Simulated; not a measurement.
# Charge state −3 of N_i (6-fold void) in AlN (F-43m)

How does the lattice of AlN (F-43m) respond to N_i (6-fold void) at charge −3, and which states lie at the filling edge? The model is a cell of 54 host atoms with 1 N put in.

Program: an electronic-structure code. Level of theory: plane-wave PAW DFT, r2SCAN; relaxation and single points of a defect supercell at fixed charge in a uniform background. Results are calculated unless marked as measured.

## (1) The starting structure

The cell holds 55 atoms: 27 Al and 28 N. Cell: a = 9.270 Å, b = 9.270 Å, c = 9.270 Å, α = 60.0°, β = 60.0°, γ = 60.0°. It derives from AlN (space group F-43m). Nearest the centre at fractional (0.875, 0.208, 0.208): N55 at 0.00 Å, N2 at 1.81 Å, N40 at 1.81 Å, N44 at 1.81 Å, Al7 at 1.81 Å, Al3 at 1.81 Å, Al45 at 1.81 Å, Al1 at 2.84 Å. The cell carries charge −3.

As a file:

```xyz
55
Lattice="0.0000 6.5546 6.5546 6.5546 0.0000 6.5546 6.5546 6.5546 0.0000" Properties=species:S:1:pos:R:3 pbc="T T T"
Al    0.0000    0.0000    0.0000
N     1.0924    1.0924    1.0924
Al    2.1849    2.1849    0.0000
N     3.2773    3.2773    1.0924
Al    4.3698    4.3698    0.0000
N     5.4622    5.4622    1.0924
Al    2.1849    0.0000    2.1849
N     3.2773    1.0924    3.2773
Al    4.3698    2.1849    2.1849
N     5.4622    3.2773    3.2773
Al    6.5546    4.3698    2.1849
N     7.6471    5.4622    3.2773
Al    4.3698    0.0000    4.3698
N     5.4622    1.0924    5.4622
Al    6.5546    2.1849    4.3698
N     7.6471    3.2773    5.4622
Al    8.7395    4.3698    4.3698
N     9.8320    5.4622    5.4622
Al    0.0000    2.1849    2.1849
N     1.0924    3.2773    3.2773
Al    2.1849    4.3698    2.1849
N     3.2773    5.4622    3.2773
Al    4.3698    6.5546    2.1849
N     5.4622    7.6471    3.2773
Al    2.1849    2.1849    4.3698
N     3.2773    3.2773    5.4622
Al    4.3698    4.3698    4.3698
N     5.4622    5.4622    5.4622
Al    6.5546    6.5546    4.3698
N     7.6471    7.6471    5.4622
Al    4.3698    2.1849    6.5546
N     5.4622    3.2773    7.6471
Al    6.5546    4.3698    6.5546
N     7.6471    5.4622    7.6471
Al    8.7395    6.5546    6.5546
N     9.8320    7.6471    7.6471
Al    0.0000    4.3698    4.3698
N     1.0924    5.4622    5.4622
Al    2.1849    6.5546    4.3698
N     3.2773    7.6471    5.4622
Al    4.3698    8.7395    4.3698
N     5.4622    9.8320    5.4622
Al    2.1849    4.3698    6.5546
N     3.2773    5.4622    7.6471
Al    4.3698    6.5546    6.5546
N     5.4622    7.6471    7.6471
Al    6.5546    8.7395    6.5546
N     7.6471    9.8320    7.6471
Al    4.3698    4.3698    8.7395
N     5.4622    5.4622    9.8320
Al    6.5546    6.5546    8.7395
N     7.6471    7.6471    9.8320
Al    8.7395    8.7395    8.7395
N     9.8320    9.8320    9.8320
N     2.7311    7.1009    7.1009
```

The host's dielectric constants go in as inputs: 4.64 for the electrons alone, 8.52 with the ions, computed on the host (DFPT, PBEsol, on the r2SCAN cell), and a cell off the functional's own equilibrium shifts the ionic part.

The cell's shortest repeat is 9.3 Å.

## (2) Geometry, r2SCAN

Each atom starts 0.05 Å or so off its site in a random direction: a symmetric start keeps its symmetry, and would miss off-centre moves and Jahn–Teller distortions. Forces are taken at one point at (¼, ¼, ¼). The cell holds 3 electrons more than the neutral one, with a uniform background that keeps it neutral on the whole.

File qm3.relax/input.yaml:

```yaml
crystal:
  lattice:
    - [0.0, 6.55463774, 6.55463774]
    - [6.55463774, 0.0, 6.55463774]
    - [6.55463774, 6.55463774, 0.0]
  atoms:
    - { symbol: Al, position: [0.0, 0.0, 0.0] }
    - { symbol: "N", position: [0.08333333, 0.08333333, 0.08333333] }
    - { symbol: Al, position: [0.0, 0.0, 0.33333333] }
    - { symbol: "N", position: [0.08333333, 0.08333333, 0.41666667] }
    - { symbol: Al, position: [0.0, 0.0, 0.66666667] }
    - { symbol: "N", position: [0.08333333, 0.08333333, 0.75] }
    - { symbol: Al, position: [0.0, 0.33333333, 0.0] }
    - { symbol: "N", position: [0.08333333, 0.41666667, 0.08333333] }
    - { symbol: Al, position: [0.0, 0.33333333, 0.33333333] }
    - { symbol: "N", position: [0.08333333, 0.41666667, 0.41666667] }
    - { symbol: Al, position: [0.0, 0.33333333, 0.66666667] }
    - { symbol: "N", position: [0.08333333, 0.41666667, 0.75] }
    - { symbol: Al, position: [0.0, 0.66666667, 0.0] }
    - { symbol: "N", position: [0.08333333, 0.75, 0.08333333] }
    - { symbol: Al, position: [0.0, 0.66666667, 0.33333333] }
    - { symbol: "N", position: [0.08333333, 0.75, 0.41666667] }
    - { symbol: Al, position: [0.0, 0.66666667, 0.66666667] }
    - { symbol: "N", position: [0.08333333, 0.75, 0.75] }
    - { symbol: Al, position: [0.33333333, 0.0, 0.0] }
    - { symbol: "N", position: [0.41666667, 0.08333333, 0.08333333] }
    - { symbol: Al, position: [0.33333333, 0.0, 0.33333333] }
    - { symbol: "N", position: [0.41666667, 0.08333333, 0.41666667] }
    - { symbol: Al, position: [0.33333333, 0.0, 0.66666667] }
    - { symbol: "N", position: [0.41666667, 0.08333333, 0.75] }
    - { symbol: Al, position: [0.33333333, 0.33333333, 0.0] }
    - { symbol: "N", position: [0.41666667, 0.41666667, 0.08333333] }
    - { symbol: Al, position: [0.33333333, 0.33333333, 0.33333333] }
    - { symbol: "N", position: [0.41666667, 0.41666667, 0.41666667] }
    - { symbol: Al, position: [0.33333333, 0.33333333, 0.66666667] }
    - { symbol: "N", position: [0.41666667, 0.41666667, 0.75] }
    - { symbol: Al, position: [0.33333333, 0.66666667, 0.0] }
    - { symbol: "N", position: [0.41666667, 0.75, 0.08333333] }
    - { symbol: Al, position: [0.33333333, 0.66666667, 0.33333333] }
    - { symbol: "N", position: [0.41666667, 0.75, 0.41666667] }
    - { symbol: Al, position: [0.33333333, 0.66666667, 0.66666667] }
    - { symbol: "N", position: [0.41666667, 0.75, 0.75] }
    - { symbol: Al, position: [0.66666667, 0.0, 0.0] }
    - { symbol: "N", position: [0.75, 0.08333333, 0.08333333] }
    - { symbol: Al, position: [0.66666667, 0.0, 0.33333333] }
    - { symbol: "N", position: [0.75, 0.08333333, 0.41666667] }
    - { symbol: Al, position: [0.66666667, 0.0, 0.66666667] }
    - { symbol: "N", position: [0.75, 0.08333333, 0.75] }
    - { symbol: Al, position: [0.66666667, 0.33333333, 0.0] }
    - { symbol: "N", position: [0.75, 0.41666667, 0.08333333] }
    - { symbol: Al, position: [0.66666667, 0.33333333, 0.33333333] }
    - { symbol: "N", position: [0.75, 0.41666667, 0.41666667] }
    - { symbol: Al, position: [0.66666667, 0.33333333, 0.66666667] }
    - { symbol: "N", position: [0.75, 0.41666667, 0.75] }
    - { symbol: Al, position: [0.66666667, 0.66666667, 0.0] }
    - { symbol: "N", position: [0.75, 0.75, 0.08333333] }
    - { symbol: Al, position: [0.66666667, 0.66666667, 0.33333333] }
    - { symbol: "N", position: [0.75, 0.75, 0.41666667] }
    - { symbol: Al, position: [0.66666667, 0.66666667, 0.66666667] }
    - { symbol: "N", position: [0.75, 0.75, 0.75] }
    - { symbol: "N", position: [0.875, 0.208333, 0.208333] }
  host:
    repeats: [3, 3, 3]
    atoms:
      - { symbol: Al, position: [0.0, 0.0, 0.0] }
      - { symbol: "N", position: [0.25, 0.25, 0.25] }
total_charge: -3
basis:
  ecutwfc: 500
  xc_grid: 2
hamiltonian:
  xc: r2scan
kpoints:
  mp_grid: { grid: [1, 1, 1], shift: [0.25, 0.25, 0.25] }
scf:
  occupations: { method: fixed }
  max_iter: 100
output:
  forces: true
  charged_corrections:
    epsilon: 4.64
    static_epsilon: 8.52
    defect_position: [0.875, 0.208333, 0.208333]
relax:
  f_tol: 0.02
  max_steps: 80
  random_displacement: { amplitude: 0.05, seed: 8675 }
checkpoint:
  write: "../qm3.relax.run"
  compress: false
  write_wavefunctions: true
  write_every: 100000
```

Launch:

```console
$ dft run input.yaml --threads 4 --pin off --max-ram 7536MiB --backend cpu --events-out ev --progress --plain --runs-dir out
```

Numbers of over 12 decimals in the logs are rounded to 6 here.

Output:

```text
[... repeated set-up lines and file paths are left out, and long positions are rounded to six places ...]
Engine: dft, aarch64-unknown-linux-gnu
Pseudopotentials: kind: paw
Pseudopotential: Al, paw, valence charge 3, recommended cutoff 500 eV (meta_gga), Al.paw
Pseudopotential: N, paw, valence charge 5, recommended cutoff 500 eV (meta_gga), N.paw
Functional definition: r2SCAN
  parameter k0 = 0.174
  parameter k1 = 0.065
  parameter a1 = 4.9479
  exchange = r2scan_x(k0 = k0, k1 = k1, a1 = a1)
  correlation = r2scan_c
Crystal: 55 atoms, lattice volume = 563.217 Å³
Basis set: ecut = 500 eV, 14331 PW (Γ), exchange–correlation on 144×144×144 points (8 copies of the dense FFT grid, shifted against one another)
Bands: 167, of which v1, the nominal top of the filled ones, is band 112 counted from 1 (111 counted from 0)
Symmetry: 1 space group operations
k-points: 1
Non-local potential: Al, projectors of the file, l = 0: 2, l = 1: 2, l = 2: 1
Non-local potential: N, projectors of the file, l = 0: 2, l = 1: 2, l = 2: 1
PAW form: soft (Blöchl's): semilocal exchange-correlation on the pseudo side does not see the compensation charge
PAW frozen core: Al, regenerated for the run's functional (the file was generated under x = pbe(κ = 0.804, μ = 0.219515), c = pbe(β = 0.066725))
PAW frozen core: N, regenerated for the run's functional (the file was generated under x = pbe(κ = 0.804, μ = 0.219515), c = pbe(β = 0.066725))
PAW one-centre angular grid: Al, 302 points (default); XC on 160 Gauss nodes
PAW one-centre angular grid: N, 302 points (default); XC on 160 Gauss nodes
Initial density: superposition of atomic densities (neutral atoms scaled as one to the charged cell's electrons: chi_scale 0, normalization atom), corrected by the library's trained network
Initial wavefunctions: pseudopotential atomic-orbital guess
Functional: x = r2scan, c = r2scan; τ floored in thin density (d = 2e-4 eV/Å³)
SCF iter   1: F=—  HF=-25405.481544 eV  |F-HF|=—  |Δ(HF+E_count)|=         —  Δρ=3.43e-2  dr2=1.48e1  dr2_τ=4.80e0  ethr=1.77e-3  ⟨swp⟩=5.0  Hψ=580  notcnv=0  defer=51
preconditioner: auto → Resta (q_TF=auto, 2.340 Å⁻¹)  ε∞=3.7  [insulator: Δε(μ)=1.376 eV  Ē_g=14.245 eV  n_scr=112 (ndim 8)  ℏωp=23.4 eV  f_vac=0.000  ε∞_Penn≈3.7]
SCF iter   2: F=—  HF=-25406.741614 eV  |F-HF|=—  |Δ(HF+E_count)|=    1.26e0  Δρ=3.58e-2  dr2=1.47e1  dr2_τ=1.59e0  ethr=1.77e-3  ⟨swp⟩=3.0  Hψ=294  notcnv=0  defer=53
SCF iter   3: F=—  HF=-25405.617914 eV  |F-HF|=—  |Δ(HF+E_count)|=    1.12e0  Δρ=1.13e-2  dr2=1.77e0  dr2_τ=5.50e-2  ethr=1.77e-3  ⟨swp⟩=2.0  Hψ=290  notcnv=0  defer=52
SCF iter   4: F=—  HF=-25405.471394 eV  |F-HF|=—  |Δ(HF+E_count)|=   1.47e-1  Δρ=7.66e-3  dr2=6.27e-1  dr2_τ=4.15e-2  ethr=7.90e-4  ⟨swp⟩=2.0  Hψ=181  notcnv=0  defer=53
SCF iter   5: F=—  HF=-25405.446888 eV  |F-HF|=—  |Δ(HF+E_count)|=   2.45e-2  Δρ=3.89e-3  dr2=1.98e-1  dr2_τ=1.73e-3  ethr=2.80e-4  ⟨swp⟩=2.0  Hψ=121  notcnv=0  defer=53
SCF iter   6: F=—  HF=-25405.436800 eV  |F-HF|=—  |Δ(HF+E_count)|=   1.01e-2  Δρ=1.05e-3  dr2=1.23e-2  dr2_τ=2.12e-4  ethr=8.83e-5  ⟨swp⟩=2.0  Hψ=122  notcnv=0  defer=53
SCF iter   7: F=—  HF=-25405.436861 eV  |F-HF|=—  |Δ(HF+E_count)|=   6.08e-5  Δρ=3.47e-4  dr2=1.34e-3  dr2_τ=8.45e-5  ethr=5.47e-6  ⟨swp⟩=2.0  Hψ=203  notcnv=0  defer=53
SCF iter   8: F=—  HF=-25405.436628 eV  |F-HF|=—  |Δ(HF+E_count)|=   2.33e-4  Δρ=1.24e-4  dr2=1.97e-4  dr2_τ=6.14e-6  ethr=5.97e-7  ⟨swp⟩=2.0  Hψ=176  notcnv=0  defer=52
SCF iter   9: F=-25405.436632 eV  HF=-25405.436634 eV  |F-HF|=1.78e-6  |Δ(HF+E_count)|=   5.47e-6  Δρ=2.74e-5  dr2=4.87e-6  dr2_τ=6.13e-7  ethr=4.46e-9  ⟨swp⟩=3.0  Hψ=567  notcnv=0
SCF 1 converged in 9 iterations: F = -25405.436632 eV  dr2 = 4.87e-6
  greatest PAW one-centre occupation: 0.865 electrons in one spin orbital (limit 2), on the N atom at site 54 (counted from 0), in its partial waves of l = 0
relax step   1: F+E_penalty+E_count = -25405.43663202 eV  Δ(F+E_penalty+E_count) = +0.000e0 eV  max|allowed force component| = 6.923e0 eV/Å  Δτ_max = 0.0000 Å  (9 SCF iters, dr2 threshold 1.00e-5 eV, accepted)
[... the SCF cycles and remarks between the steps are left out from here to the last step ...]
relax step   2: F+E_penalty+E_count = -25409.46941583 eV  Δ(F+E_penalty+E_count) = -4.033e0 eV  max|allowed force component| = 5.573e0 eV/Å  Δτ_max = 0.1493 Å  (7 SCF iters, dr2 threshold 1.00e-4 eV, accepted)
relax step   3: F+E_penalty+E_count = -25412.83230258 eV  Δ(F+E_penalty+E_count) = -3.363e0 eV  max|allowed force component| = 3.266e0 eV/Å  Δτ_max = 0.1949 Å  (7 SCF iters, dr2 threshold 1.00e-4 eV, accepted)
relax step   4: F+E_penalty+E_count = -25414.07929028 eV  Δ(F+E_penalty+E_count) = -1.247e0 eV  max|allowed force component| = 3.121e0 eV/Å  Δτ_max = 0.2000 Å  (6 SCF iters, dr2 threshold 1.00e-4 eV, accepted)
relax step   5: F+E_penalty+E_count = -25414.93698972 eV  Δ(F+E_penalty+E_count) = -8.577e-1 eV  max|allowed force component| = 9.465e-1 eV/Å  Δτ_max = 0.1949 Å  (6 SCF iters, dr2 threshold 1.00e-4 eV, accepted)
relax step   6: F+E_penalty+E_count = -25415.47338244 eV  Δ(F+E_penalty+E_count) = -5.364e-1 eV  max|allowed force component| = 3.954e-1 eV/Å  Δτ_max = 0.2000 Å  (6 SCF iters, dr2 threshold 8.24e-5 eV, accepted)
relax step   7: F+E_penalty+E_count = -25415.55733780 eV  Δ(F+E_penalty+E_count) = -8.396e-2 eV  max|allowed force component| = 4.767e-2 eV/Å  Δτ_max = 0.1028 Å  (6 SCF iters, dr2 threshold 1.44e-5 eV, accepted)
relax step   8: F+E_penalty+E_count = -25415.55648445 eV  Δ(F+E_penalty+E_count) = +8.533e-4 eV  max|allowed force component| = 5.496e-2 eV/Å  Δτ_max = 0.0076 Å  (6 SCF iters, rejected (line search))
relax step   9: F+E_penalty+E_count = -25415.55804497 eV  Δ(F+E_penalty+E_count) = -7.072e-4 eV  max|allowed force component| = 2.601e-2 eV/Å  Δτ_max = 0.0037 Å  (6 SCF iters, accepted)
relax step  10: F+E_penalty+E_count = -25415.55776506 eV  Δ(F+E_penalty+E_count) = +2.799e-4 eV  max|allowed force component| = 2.579e-2 eV/Å  Δτ_max = 0.0025 Å  (5 SCF iters, rejected (line search))
SCF iter   1: F=—  HF=-25415.558547 eV  |F-HF|=—  |Δ(HF+E_count)|=         —  Δρ=1.71e-4  dr2=1.80e-4  dr2_τ=6.78e-4  ethr=9.43e-7  ⟨swp⟩=4.0  Hψ=333  notcnv=0  defer=52
SCF iter   2: F=—  HF=-25415.558494 eV  |F-HF|=—  |Δ(HF+E_count)|=   5.35e-5  Δρ=9.45e-5  dr2=5.59e-5  dr2_τ=7.88e-7  ethr=8.04e-8  ⟨swp⟩=2.0  Hψ=273  notcnv=0  defer=51
SCF iter   3: F=—  HF=-25415.558226 eV  |F-HF|=—  |Δ(HF+E_count)|=   2.68e-4  Δρ=1.96e-5  dr2=1.40e-6  dr2_τ=2.82e-7  ethr=2.50e-8  ⟨swp⟩=2.0  Hψ=227  notcnv=0  defer=51
SCF iter   4: F=—  HF=-25415.558226 eV  |F-HF|=—  |Δ(HF+E_count)|=   2.74e-7  Δρ=7.53e-6  dr2=2.28e-7  dr2_τ=3.20e-8  ethr=6.24e-10  ⟨swp⟩=2.0  Hψ=221  notcnv=0  defer=51
SCF iter   5: F=-25415.558226 eV  HF=-25415.558226 eV  |F-HF|=2.43e-9  |Δ(HF+E_count)|=   8.17e-8  Δρ=2.89e-6  dr2=3.48e-8  dr2_τ=2.29e-9  ethr=4.46e-11  ⟨swp⟩=4.0  Hψ=397  notcnv=0
SCF 11 converged in 5 iterations: F = -25415.558226 eV  dr2 = 3.48e-8
relax step  11: F+E_penalty+E_count = -25415.55822622 eV  Δ(F+E_penalty+E_count) = -1.812e-4 eV  max|allowed force component| = 3.525e-3 eV/Å  Δτ_max = 0.0012 Å  (5 SCF iters, accepted)
NSCF: frozen V_eff on 1 k-points
the band table was solved once a step of the walk had ended and its energy, with any forces and stress, was formed, with the checks that follow a solve (948 applications of the Hamiltonian). They found nothing against the state; [...]
iter 1 solved again at ethr=1.56e-11 eV; its pass at ethr=3.10e-3 eV (dr2=3.49e-8 eV) is discarded
SCF iter   1: F=—  HF=-25415.558226 eV  |F-HF|=—  |Δ(HF+E_count)|=         —  Δρ=2.90e-6  dr2=3.49e-8  dr2_τ=2.29e-9  ethr=1.56e-11  ⟨swp⟩=1.0  Hψ=467  notcnv=0
SCF iter   2: F=-25415.558226 eV  HF=-25415.558226 eV  |F-HF|=1.57e-9  |Δ(HF+E_count)|=  4.37e-11  Δρ=1.69e-6  dr2=1.20e-8  dr2_τ=4.12e-10  ethr=1.56e-11  ⟨swp⟩=3.0  Hψ=301  notcnv=0
SCF 12 converged in 2 iterations: F = -25415.558226 eV  dr2 = 1.20e-8
NSCF: frozen V_eff on 1 k-points
the band table was solved once a step of the walk had ended and its energy, with any forces and stress, was formed, with the checks that follow a solve (650 applications of the Hamiltonian). They found nothing against the state; [...]
SCF converged after 2 iterations
Free energy (F): -25415.558226 eV
Harris-Foulkes:  -25415.558226 eV  (|F-HF|=1.57e-9)
Internal energy: -25415.558226 eV  (E = F + TS)
E sigma→0 (E₀):  -25415.558226 eV
Fermi energy:    9.184330 eV
--- Per-component energies (eV) ---
  E_band       = 380.660535
  E_kinetic    = 4551.631292
  E_local      = -6313.505204  (includes V_loc(G=0)·N_el)
  E_nonlocal   = 1524.171593
  E_hartree    = 2228.425189
  E_xc         = -2766.252252
  E_vxc        = -3354.422273  (∫ρ·V_xc dr)
  E_paw        = -16404.108867  (= ΣΔE_a)
  E_vpaw       = -664.265126  (= ΣTr[D̂ρ^β])
  E_aug_tail   = 0.000491  (compensation charges beyond the density's cutoff)
  E_vtau       = 180.199403  (kinetic-family band-sum trace: ∫τ·v_τ [+ j·A + Jᵃ·Aᵃ] dr)
  E_ewald      = -8233.469742
  E_core_change = -2.450726  (= ΣΔE_core)
  E_smearing   = -0.000000  (= −TS)
  E_closure    = -0.000000  (closes the sum)
  E_deformation_potential = -52.178222  (in the stress; not in F)
  Σ components = -25415.558226   (vs F -25415.558226, Δ=0.00e0)
--- Forces (eV/Å), atoms counted from 1 ---
  atom   1  Al    -0.00010400    -0.00144558    -0.00155850
  atom   2  N     -0.00230390     0.00055269    -0.00076116
  atom   3  Al    -0.00126315    -0.00194920    -0.00174799
  [... 3 atoms left out ...]
  atom   7  Al    -0.00325706    -0.00245146    -0.00073069
  [... 30 atoms left out ...]
  atom  38  N     -0.00355375    -0.00367696    -0.00325522
  atom  39  Al    -0.00281056    -0.00219087     0.00000954
  atom  40  N      0.00042181     0.00081975     0.00020171
  [... 3 atoms left out ...]
  atom  44  N      0.00000083    -0.00259342    -0.00100360
  atom  45  Al    -0.00243207    -0.00074510    -0.00249831
  [... 9 atoms left out ...]
  atom  55  N      0.00147458     0.00224646    -0.00088258
  max |Σ_I F_I| component: 1.04e-1 eV/Å
--- Charged-cell corrections in eV (Makov–Payne, q = -3.000 e, ε = 8.520) ---
  F (periodic)     = -25415.558226  (uncorrected; the corrections below are reported, never added to it)
  E_corr1          = +2.659943  (monopole, q²α_M/2εL)
  F Makov-Payne    = -25412.898283  (F + E_corr1; no measured alignment; for a localised charge, not one spread in a band: unchecked)
  no potential alignment in this run, which stands beside a crystal: run the host's input off dft write-host-input, and read the two finished runs by dft place-levels (neither reads a slab, a wire or a sheet, whose cell leaves a vacuum)
--- Band table (eV) ---
  k-point 0: bands = ["-8.9704", "-8.2124", "-7.8152", "-7.8131", [... 159 left out ...] "18.6553", "18.8720", "18.8722", "19.1329"]
--- Relaxed structure (11 steps of the walk, 9 accepted, 0 SCFs on fresh bases) ---
  F+E_penalty+E_count = -25415.55822622 eV   max|allowed force component| = 3.525e-3 eV/Å
  atoms:
    - { symbol: Al, position: [0.002310, -0.003508, -0.002879] }
    - { symbol: N, position: [0.101359, 0.064414, 0.064998] }
    - { symbol: Al, position: [-0.006408, 0.016724, 0.326562] }
    [... 3 atoms left out ...]
    - { symbol: Al, position: [-0.006396, 0.325975, 0.017289] }
    [... 30 atoms left out ...]
    - { symbol: N, position: [0.749871, 0.082150, 0.082825] }
    - { symbol: Al, position: [0.664154, -0.003512, 0.335263] }
    - { symbol: N, position: [0.732015, 0.064391, 0.434333] }
    [... 3 atoms left out ...]
    - { symbol: N, position: [0.732026, 0.433709, 0.064986] }
    - { symbol: Al, position: [0.684279, 0.325990, 0.326585] }
    [... 9 atoms left out ...]
    - { symbol: N, position: [0.916121, 0.248571, 0.249128] }
```

Elapsed: 87 s, on 4 threads of Arm Neoverse V1, shared host; peak memory 1.2 GiB; 5.5 min of CPU time.

The steps of the relaxation:

```tsv
step	energy less that of the first step (eV)	largest force component (eV/Å)
1	0.0000	6.9233
2	-4.0328	5.5733
3	-7.3957	3.2665
4	-8.6427	3.1211
5	-9.5004	0.9465
6	-10.0367	0.3954
7	-10.1207	0.0477
8	-10.1199	0.0550
9	-10.1214	0.0260
10	-10.1211	0.0258
11	-10.1216	0.0035
```

Relaxation steps 8, 10 were tried and not accepted.

The atoms that moved most (Å, from the sites as typed, ahead of the random displacement, the mean shift of all atoms taken out):

```tsv
atom	dx	dy	dz	length
N55	0.534	0.533	0.534	0.925
N44	-0.005	-0.242	-0.006	0.242
N40	-0.005	-0.006	-0.241	0.242
N2	-0.241	-0.006	-0.005	0.241
N46	0.223	-0.011	-0.011	0.223
N8	-0.011	-0.011	0.222	0.223
N4	-0.011	0.222	-0.011	0.223
Al9	-0.093	-0.093	-0.093	0.162
```

The largest force component ends at 0.0035 eV/Å, within the tolerance of 0.02 eV/Å. The energy fell by 10.12 eV, counted from the randomly displaced start.

Neighbours of N55 at the end:

```tsv
atom	distance (Å)
Al9	1.752
Al7	1.755
Al45	1.755
Al3	1.755
N44	2.414
N40	2.414
N2	2.414
N46	2.420
N8	2.420
N4	2.420
```

(Continued in part 2 of 2.)

[Logs are printed without paths, hosts, clocks, repeated set-up lines and the standing remarks that a program may print on its own settings, such as how far it seeks lower states.]

[Hosts, paths, dates, database ids (printed as entryN), source tags and the programs' standing remarks are cut or masked in the printed files.]

[A defect's name tells the site on which it was built; relaxed atoms can leave that site.]

[For some hosts the program warned that the k-mesh of the response run may be too coarse for force constants and the static dielectric constant; such warnings are not shown here.]
